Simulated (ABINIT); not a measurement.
## CaS (Oldhamite): G0W0 in ABINIT against the k mesh

How does the gap of CaS (Oldhamite) converge in the k mesh?

Calculated with ABINIT 10.8.3; LDA and many-body steps on it, plane waves.

The database entry behind the starting cell differs from later determinations by our own check (0.1 to 0.3 % short, probably kX units), so it need not match the best structure at ambient conditions.

## 1. The structure

The structure is cubic, space group Fm-3m (No. 225). The conventional cell has a = 5.686 Å, b = 5.686 Å, c = 5.686 Å, α = 90.00°, β = 90.00°, γ = 90.00°. Ca has 6 S at 2.84 Å nearest. S has 6 Ca at 2.84 Å nearest. Farther neighbours and most contacts between anions are not listed.

The cell and positions come from the Crystallography Open Database and are kept as given unless a step says otherwise.

## 2. Empty states on the mesh, 4×4×4 mesh, 120 bands

This step: ABINIT 10.8.3; DFT, LDA, plane waves, norm-conserving pseudopotentials.

The sums over transitions need many empty states on a uniform mesh; this step solves for them.

File run.abi:

```
acell 3*1.0 Angstrom
rprim 
  -0.000000000000 2.843000000000 2.843000000000
  2.843000000000 -0.000000000000 2.843000000000
  2.843000000000 2.843000000000 -0.000000000000
ntypat 2
znucl 20 16
natom 2
typat 1 2
xred 
  0.000000000000 0.000000000000 0.000000000000
  0.500000000000 0.500000000000 0.500000000000
pp_dirpath "pseudos"
pseudos "Ca.upf, S.upf"
ecut 30
ngkpt 4 4 4
nshiftk 1
shiftk 0 0 0
kptopt 1
chksymbreak 0
irdden 1
istwfk *1
nband 120
prtvol 0
optdriver 6
gwr_task "HDIAGO"
paral_kgb 0
occopt 1
indata_prefix "in"
outdata_prefix "out"
tmpdata_prefix "tmp"
```

Launch:

```sh
$ OMP_NUM_THREADS=1 mpirun -n 4 abinit run.abi > log
```

Numbers of over 12 decimals in the logs are rounded to 6 here.

Log:

```text
.Version 10.8.3 of ABINIT. v10.8.2 released Aug 2026.

 Symmetries : space group Fm -3 m (#225); Bravais cF (face-center cubic)
[... echo of the input left out ...]
== DATASET  1 ==================================================================
-   mpi_nproc: 4, omp_nthreads: 1 (-1 if OMP is not activated)

--- !DatasetInfo
iteration_state: {dtset: 1, }
dimensions: {natom: 2, nkpt: 8, mband: 120, nsppol: 1, nspinor: 1, nspden: 1, mpw: 2468, }
cutoff_energies: {ecut:  30.0, pawecutdg:  -1.0, }
[...]
Indirect band gap semiconductor
 Fundamental gap:     2.141 (eV)
   VBM:     4.004 (eV) at k: [ 0.0000E+00,  0.0000E+00,  0.0000E+00]
   CBM:     6.144 (eV) at k: [ 5.0000E-01,  5.0000E-01,  0.0000E+00]
 Direct gap:         2.965 (eV) at k: [ 5.0000E-01,  5.0000E-01,  0.0000E+00]

== END DATASET(S) ==============================================================
================================================================================

 -outvars: echo values of variables after computation  --------
           etotal      0.0000000000E+00
            nband         120
             nkpt           8
          spgroup         225
 [... the other variables as echoed above ...]

 Calculation completed.
```

The job ended after 58 s (4 MPI ranks of Arm Neoverse N1, shared host; peak memory 1.5 GiB; 3.5 min of CPU time).

This step gave:

| Item | Value |
| --- | --- |
| gap | 2.141 eV |
| k of the valence top | 0, 0, 0 |
| k of the conduction bottom | 0.5, 0.5, 0 |
| least direct gap | 2.965 eV |
| k points computed | 8 |
| lowest point of the top converged band, above the valence top | 85.6003 eV |

On this mesh the gap is 2.141 eV.

The density comes from a self-consistent run that is not shown.

## 3. Empty states on the mesh, 2×2×2 mesh, 38 bands

Changes to run.abi since step 2:

```diff
@@ -15,3 +15,3 @@
 ecut 30
-ngkpt 4 4 4
+ngkpt 2 2 2
 nshiftk 1
@@ -20,10 +20,10 @@
 chksymbreak 0
+iscf -2
 irdden 1
 istwfk *1
-nband 120
+nband 38
+nbdbuf 4
+tolwfr 1e-09
+nstep 60
 prtvol 0
-optdriver 6
-gwr_task "HDIAGO"
-paral_kgb 0
-occopt 1
 indata_prefix "in"
```

Log:

```text
.Version 10.8.3 of ABINIT. v10.8.2 released Aug 2026.

 Symmetries : space group Fm -3 m (#225); Bravais cF (face-center cubic)
[... echo of the input left out ...]
== DATASET  1 ==================================================================
-   mpi_nproc: 4, omp_nthreads: 1 (-1 if OMP is not activated)
-    --> not optimal distribution: autoparal keyword recommended in input file <--

--- !DatasetInfo
iteration_state: {dtset: 1, }
dimensions: {natom: 2, nkpt: 3, mband: 38, nsppol: 1, nspinor: 1, nspden: 1, mpw: 2452, }
cutoff_energies: {ecut:  30.0, pawecutdg:  -1.0, }
[...]
0.62585    0.62585    0.73260    0.73260    0.74893    0.74893    0.74893    1.02217
   1.07545    1.07545    1.07545    1.11054    1.11054    1.11054    1.13474    1.13474
   1.19877    1.19877    1.19877    1.52723    1.61663    1.61994
 prteigrs : prtvol=0 or 1, do not print more k-points.

== END DATASET(S) ==============================================================
================================================================================

 -outvars: echo values of variables after computation  --------
            nband          38
             nkpt           3
          spgroup         225
 [... the other variables as echoed above ...]

 Calculation completed.
```

The job ended after 6.3 s (4 MPI ranks; peak memory 0.24 GiB; 24 s of CPU time).

This step gave:

| Item | Value |
| --- | --- |
| gap | 2.141 eV |
| k of the valence top | 0, 0, 0 |
| k of the conduction bottom | 0.5, 0.5, 0 |
| least direct gap | 2.965 eV |
| k points computed | 3 |
| lowest point of the top converged band, above the valence top | 28.62 eV |

On this mesh the gap is 2.141 eV.

## 4. Empty states on the mesh, 6×6×6 mesh, 38 bands

Changes to run.abi since step 3:

```diff
@@ -15,3 +15,3 @@
 ecut 30
-ngkpt 2 2 2
+ngkpt 6 6 6
 nshiftk 1
```

Log:

```text
.Version 10.8.3 of ABINIT. v10.8.2 released Aug 2026.

 Symmetries : space group Fm -3 m (#225); Bravais cF (face-center cubic)
[... echo of the input left out ...]
== DATASET  1 ==================================================================
-   mpi_nproc: 4, omp_nthreads: 1 (-1 if OMP is not activated)

--- !DatasetInfo
iteration_state: {dtset: 1, }
dimensions: {natom: 2, nkpt: 16, mband: 38, nsppol: 1, nspinor: 1, nspden: 1, mpw: 2457, }
cutoff_energies: {ecut:  30.0, pawecutdg:  -1.0, }
[...]
0.62585    0.62585    0.73260    0.73260    0.74893    0.74893    0.74893    1.02217
   1.07545    1.07545    1.07545    1.11054    1.11054    1.11054    1.13474    1.13474
   1.19877    1.19877    1.19877    1.52723    1.61663    1.61994
 prteigrs : prtvol=0 or 1, do not print more k-points.

== END DATASET(S) ==============================================================
================================================================================

 -outvars: echo values of variables after computation  --------
            nband          38
             nkpt          16
          spgroup         225
 [... the other variables as echoed above ...]

 Calculation completed.
```

The job ended after 17 s (4 MPI ranks; peak memory 0.27 GiB).

This step gave:

```
gap                                                           : 2.141 eV
k of the valence top                                          : 0, 0, 0
k of the conduction bottom                                    : 0.5, 0.5, 0
least direct gap                                              : 2.965 eV
k points computed                                             : 16
lowest point of the top converged band, above the valence top : 28.62 eV
```

On this mesh the gap is 2.141 eV.

## 5. Screening, 2×2×2 mesh, 34 bands, screening to 106.1 eV

The RPA dielectric matrix is built and inverted for each q.

This step: RPA screening on LDA, plane waves, norm-conserving pseudopotentials.

Changes to run.abi since step 4:

```diff
@@ -15,3 +15,3 @@
 ecut 30
-ngkpt 6 6 6
+ngkpt 2 2 2
 nshiftk 1
@@ -20,10 +20,11 @@
 chksymbreak 0
-iscf -2
-irdden 1
 istwfk *1
-nband 38
-nbdbuf 4
-tolwfr 1e-09
-nstep 60
-prtvol 0
+occopt 1
+irdwfk 1
+optdriver 3
+nband 34
+ecuteps 3.9
+inclvkb 2
+awtr 1
+symchi 1
 indata_prefix "in"
```

Log:

```text
.Version 10.8.3 of ABINIT. v10.8.2 released Aug 2026.

 Symmetries : space group Fm -3 m (#225); Bravais cF (face-center cubic)
[... echo of the input left out ...]
== DATASET  1 ==================================================================
-   mpi_nproc: 4, omp_nthreads: 1 (-1 if OMP is not activated)

--- !DatasetInfo
iteration_state: {dtset: 1, }
dimensions: {natom: 2, nkpt: 3, mband: 34, nsppol: 1, nspinor: 1, nspden: 1, mpw: 2452, }
cutoff_energies: {ecut:  30.0, pawecutdg:  -1.0, }
electrons: {nelect:   1.60000000E+01, charge:   0.00000000E+00, occopt:   1.00000000E+00, tsmear:   1.00000000E-02, }

 SCREENING: Calculation of the susceptibility and dielectric matrices

 Based on a program developped by R.W. Godby, V. Olevano, G. Onida, and L. Reining.
 Incorporated in ABINIT by V. Olevano, G.-M. Rignanese, and M. Torrent.
.Using double precision arithmetic ; gwpc =  8

[... cell and pseudopotentials left out ...]
--------------------------------------------------------------------------------

 ==== K-mesh for the wavefunctions ====
 Number of points in the irreducible wedge :     3
[... list of points left out ...]
 Together with 48 symmetry operations and time-reversal symmetry
 yields     8 points in the full Brillouin Zone.

 ==== Q-mesh for the screening function ====
 Number of points in the irreducible wedge :     3
[... list of points left out ...]
 Together with 48 symmetry operations and time-reversal symmetry
 yields     8 points in the full Brillouin Zone.

 setmesh: FFT mesh size selected  =    25x   25x   25
          total number of points  =        15625

 vcoul_init : cutoff-mode = AUXILIARY_FUNCTION
 q-points for optical limit:   1
     1)      0.000010    0.000020    0.000030

- screening: taking advantage of time-reversal symmetry
- Maximum band index for partially occupied states nbvw = 8
- Remaining bands to be divided among processors   nbcw = 26
- Number of bands treated by each node ~6

 Number of electrons calculated from density =   16.0000; Expected =   16.0000
 average of density, n =  0.051590
 r_s =    1.6664
 omega_plasma =   21.9097 [eV]

 calculating chi0 at frequencies [eV] :
  1    0.000000E+00    0.000000E+00
  2    0.000000E+00    2.190973E+01

--------------------------------------------------------------------------------
  q-point number  1        q = ( 0.000000, 0.000000, 0.000000) [r.l.u.]
--------------------------------------------------------------------------------
[... chi0 elements left out ...]
 For q-point:  0.000010 0.000020 0.000030
  dielectric constant =   9.7644
  dielectric constant without local fields =  11.4542

  Average fulfillment of the sum rule on Im[epsilon] for q-point    1 :     45.65  [%]
[... wings left out ...]
  q-point number  2        q = ( 0.500000, 0.000000, 0.000000) [r.l.u.]
--------------------------------------------------------------------------------
[... chi0 elements left out ...]
  Average fulfillment of the sum rule on Im[epsilon] for q-point    2 :     59.04  [%]

 [... 1 further q-points ...]
```

It took 3.7 s on 4 MPI ranks; peak memory 0.3 GiB.

This step gave:

```
ε∞ with local fields, on this mesh, along the program's q direction : 9.764
the same without local fields                                       : 11.45
plasma frequency                                                    : 21.91 eV
plane waves in the screening matrix                                 : 113
```

Local fields lower ε∞ by 15 %. On a Γ-centred mesh this coarse the value itself is usually too large, while a short band sum pulls it down.

## 6. 2×2×2

This step: G0W0 on LDA, plane waves, norm-conserving pseudopotentials.

Changes to run.abi since step 5:

```diff
@@ -23,8 +23,17 @@
 irdwfk 1
-optdriver 3
+optdriver 4
 nband 34
+gwcalctyp 0
+ecutsigx 30
+symsigma 1
+nkptgw 2
+kptgw 
+  0.0000000000 0.0000000000 0.0000000000
+  0.5000000000 0.5000000000 0.0000000000
+bdgw 
+  6 12
+  7 10
 ecuteps 3.9
-inclvkb 2
-awtr 1
-symchi 1
+irdscr 1
+ppmodel 1
 indata_prefix "in"
```

Log:

```text
.Version 10.8.3 of ABINIT. v10.8.2 released Aug 2026.

 Symmetries : space group Fm -3 m (#225); Bravais cF (face-center cubic)
[... echo of the input left out ...]
== DATASET  1 ==================================================================
-   mpi_nproc: 4, omp_nthreads: 1 (-1 if OMP is not activated)

--- !DatasetInfo
iteration_state: {dtset: 1, }
dimensions: {natom: 2, nkpt: 3, mband: 34, nsppol: 1, nspinor: 1, nspden: 1, mpw: 2452, }
cutoff_energies: {ecut:  30.0, pawecutdg:  -1.0, }
electrons: {nelect:   1.60000000E+01, charge:   0.00000000E+00, occopt:   1.00000000E+00, tsmear:   1.00000000E-02, }

 SIGMA: Calculation of the GW corrections

 Based on a program developped by R.W. Godby, V. Olevano, G. Onida, and L. Reining.
 Incorporated in ABINIT by V. Olevano, G.-M. Rignanese, and M. Torrent.
.Using double precision arithmetic ; gwpc =  8

[... cell and pseudopotentials left out ...]
--------------------------------------------------------------------------------

 ==== K-mesh for the wavefunctions ====
 Number of points in the irreducible wedge :     3
[... list of points left out ...]
 Together with 48 symmetry operations and time-reversal symmetry
 yields     8 points in the full Brillouin Zone.

 ==== Q-mesh for screening function ====
 Number of points in the irreducible wedge :     3
[... list of points left out ...]
 Together with 48 symmetry operations and time-reversal symmetry
 yields     8 points in the full Brillouin Zone.

 vcoul_init : cutoff-mode = AUXILIARY_FUNCTION
 q-points for optical limit:   1
     1)      0.000010    0.000020    0.000030
 setmesh: FFT mesh size selected  =    40x   40x   40
          total number of points  =        64000

 Number of electrons calculated from density =   16.0000; Expected =   16.0000
 average of density, n =  0.051590
 r_s =    1.6664
 omega_plasma =   21.9097 [eV]

 === KS Band Gaps ===
  >>>> For spin  1
   Minimum direct gap =   2.9650 [eV], located at k-point      :   0.5000  0.5000  0.0000
   Fundamental gap    =   2.1409 [eV], Top of valence bands at :   0.0000  0.0000  0.0000
                                       Bottom of conduction at :   0.5000  0.5000  0.0000
 SIGMA fundamental parameters:
 PLASMON POLE MODEL  1
 number of plane-waves for SigmaX                 2421
 number of plane-waves for SigmaC and W            113
 number of plane-waves for wavefunctions          2421
 number of bands                                    34
 number of independent spin polarizations            1
 number of spinorial components                      1
 number of k-points in IBZ                           3
 number of q-points in IBZ                           3
 number of symmetry operations                      48
 number of k-points in BZ                            8
 number of q-points in BZ                            8
 number of frequencies for dSigma/dE                 9
 frequency step for dSigma/dE [eV]                0.25
 number of omega for Sigma on real axis              0
 max omega for Sigma on real axis  [eV]           0.00
 zcut for avoiding poles [eV]                     0.10

 EPSILON^-1 parameters (SCR file):
 dimension of the eps^-1 matrix on file            113
 dimension of the eps^-1 matrix used               113
 number of plane-waves for wavefunctions          2421
 number of bands                                    34
 number of q-points in IBZ                           3
 number of frequencies                               2
 number of real frequencies                          1
 number of imag frequencies                          1

 matrix elements of self-energy operator (all in [eV])

 Perturbative Calculation

--- !SelfEnergy_ee
iteration_state: {dtset: 1, }
kpoint     : [   0.000,    0.000,    0.000, ]
spin       : 1
KS_gap     :    3.902
QP_gap     :    5.252
Delta_QP_KS:    1.349
data: !SigmaeeData |
     Band     E0 <VxcDFT>   SigX SigC(E0)      Z dSigC/dE  Sig(E)    E-E0       E
        6   4.004 -13.103 -16.082   2.756   0.791  -0.264 -13.279  -0.176   3.827
        7   4.004 -13.103 -16.082   2.756   0.791  -0.264 -13.279  -0.176   3.827
        8   4.004 -13.103 -16.082   2.756   0.791  -0.264 -13.279  -0.176   3.827
        9   7.906  -9.778  -4.538  -3.810   0.820  -0.220  -8.606   1.173   9.079
       10   7.968 -12.315  -5.877  -3.838   0.815  -0.226 -10.195   2.119  10.087
       11   7.968 -12.315  -5.877  -3.838   0.815  -0.226 -10.195   2.119  10.087
       12   7.968 -12.315  -5.877  -3.838   0.815  -0.226 -10.195   2.119  10.087

--- !SelfEnergy_ee
iteration_state: {dtset: 1, }
kpoint     : [   0.500,    0.500,    0.000, ]
spin       : 1
KS_gap     :    2.965
QP_gap     :    4.821
Delta_QP_KS:    1.857
data: !SigmaeeData |
     Band     E0 <VxcDFT>   SigX SigC(E0)      Z dSigC/dE  Sig(E)    E-E0       E
        7   3.180 -12.654 -15.736   2.763   0.791  -0.264 -12.906  -0.252   2.927
        8   3.180 -12.654 -15.736   2.763   0.791  -0.264 -12.906  -0.252   2.927
        9   6.144 -10.401  -4.901  -3.548   0.822  -0.216  -8.796   1.604   7.749
       10   9.468 -15.077  -7.962  -3.776   0.811  -0.233 -12.369   2.708  12.176

== END DATASET(S) ==============================================================
================================================================================

 -outvars: echo values of variables after computation  --------
           etotal      0.0000000000E+00
            nband          34
             nkpt           3
          spgroup         225
 [... the other variables as echoed above ...]

 Calculation completed.
```

Elapsed: 4.2 s, on 4 MPI ranks; peak memory 0.35 GiB.

Numbers from this step:

```
G0W0 gap on the points computed              : 3.922 eV
starting gap on the mesh                     : 2.141 eV
k of the valence top                         : 0, 0, 0
k of the conduction bottom                   : 0.5, 0.5, 0
Z at the valence top                         : 0.791
Z at the conduction bottom                   : 0.822
least direct G0W0 gap on the computed points : 4.822 eV
```

## 7. Screening, 4×4×4 mesh, 34 bands, screening to 106.1 eV

This step: RPA screening on LDA, plane waves, norm-conserving pseudopotentials.

Changes to run.abi since step 6:

```diff
@@ -15,3 +15,3 @@
 ecut 30
-ngkpt 2 2 2
+ngkpt 4 4 4
 nshiftk 1
@@ -23,17 +23,8 @@
 irdwfk 1
-optdriver 4
+optdriver 3
 nband 34
-gwcalctyp 0
-ecutsigx 30
-symsigma 1
-nkptgw 2
-kptgw 
-  0.0000000000 0.0000000000 0.0000000000
-  0.5000000000 0.5000000000 0.0000000000
-bdgw 
-  6 12
-  7 10
 ecuteps 3.9
-irdscr 1
-ppmodel 1
+inclvkb 2
+awtr 1
+symchi 1
 indata_prefix "in"
```

Log:

```text
.Version 10.8.3 of ABINIT. v10.8.2 released Aug 2026.

 Symmetries : space group Fm -3 m (#225); Bravais cF (face-center cubic)
[... echo of the input left out ...]
== DATASET  1 ==================================================================
-   mpi_nproc: 4, omp_nthreads: 1 (-1 if OMP is not activated)

--- !DatasetInfo
iteration_state: {dtset: 1, }
dimensions: {natom: 2, nkpt: 8, mband: 34, nsppol: 1, nspinor: 1, nspden: 1, mpw: 2468, }
cutoff_energies: {ecut:  30.0, pawecutdg:  -1.0, }
electrons: {nelect:   1.60000000E+01, charge:   0.00000000E+00, occopt:   1.00000000E+00, tsmear:   1.00000000E-02, }

 SCREENING: Calculation of the susceptibility and dielectric matrices

 Based on a program developped by R.W. Godby, V. Olevano, G. Onida, and L. Reining.
 Incorporated in ABINIT by V. Olevano, G.-M. Rignanese, and M. Torrent.
.Using double precision arithmetic ; gwpc =  8

[... cell and pseudopotentials left out ...]
--------------------------------------------------------------------------------

 ==== K-mesh for the wavefunctions ====
 Number of points in the irreducible wedge :     8
[... list of points left out ...]
 Together with 48 symmetry operations and time-reversal symmetry
 yields    64 points in the full Brillouin Zone.

 ==== Q-mesh for the screening function ====
 Number of points in the irreducible wedge :     8
[... list of points left out ...]
 Together with 48 symmetry operations and time-reversal symmetry
 yields    64 points in the full Brillouin Zone.

 setmesh: FFT mesh size selected  =    25x   25x   25
          total number of points  =        15625

 vcoul_init : cutoff-mode = AUXILIARY_FUNCTION
 q-points for optical limit:   1
     1)      0.000010    0.000020    0.000030

- screening: taking advantage of time-reversal symmetry
- Maximum band index for partially occupied states nbvw = 8
- Remaining bands to be divided among processors   nbcw = 26
- Number of bands treated by each node ~6

 Number of electrons calculated from density =   16.0000; Expected =   16.0000
 average of density, n =  0.051590
 r_s =    1.6664
 omega_plasma =   21.9097 [eV]

 calculating chi0 at frequencies [eV] :
  1    0.000000E+00    0.000000E+00
  2    0.000000E+00    2.190973E+01

--------------------------------------------------------------------------------
  q-point number  1        q = ( 0.000000, 0.000000, 0.000000) [r.l.u.]
--------------------------------------------------------------------------------
[... chi0 elements left out ...]
 For q-point:  0.000010 0.000020 0.000030
  dielectric constant =   5.4258
  dielectric constant without local fields =   6.3371

  Average fulfillment of the sum rule on Im[epsilon] for q-point    1 :     46.55  [%]
[... wings left out ...]
  q-point number  2        q = ( 0.250000, 0.000000, 0.000000) [r.l.u.]
--------------------------------------------------------------------------------
[... chi0 elements left out ...]
  Average fulfillment of the sum rule on Im[epsilon] for q-point    2 :     67.14  [%]

 [... 6 further q-points ...]
```

It took 12 s on 4 MPI ranks; peak memory 0.43 GiB; 42 s of CPU time.

This step gave:

- ε∞ with local fields, on this mesh, along the program's q direction: 5.426
- the same without local fields: 6.337
- plasma frequency: 21.91 eV
- plane waves in the screening matrix: 113

(Continued in part 2 of 2.)

[Paths, hosts, dates, memory and timing lines, banners, echoed tables and standing remarks are left out of the program output.]

[Logs are printed without paths, hosts, clocks, repeated set-up lines and the standing remarks that a program may print on its own settings, such as how far it seeks lower states.]

[Runs of the session that timed out or met a known fault of the program may be left out.]

[Hosts, paths, dates, database ids (printed as entryN), source tags and the programs' standing remarks are cut or masked in the printed files.]

[G0W0 gaps are taken among the corrected bands and points alone; a level outside them can change the order at an edge.]

[Where the unnamed code stands beside ABINIT at settings called matched, ABINIT's density can come from a denser mesh and the files from another edition; pairs whose starting gaps differed by over 0.03 eV were left out, so agreement reads better than it is.]
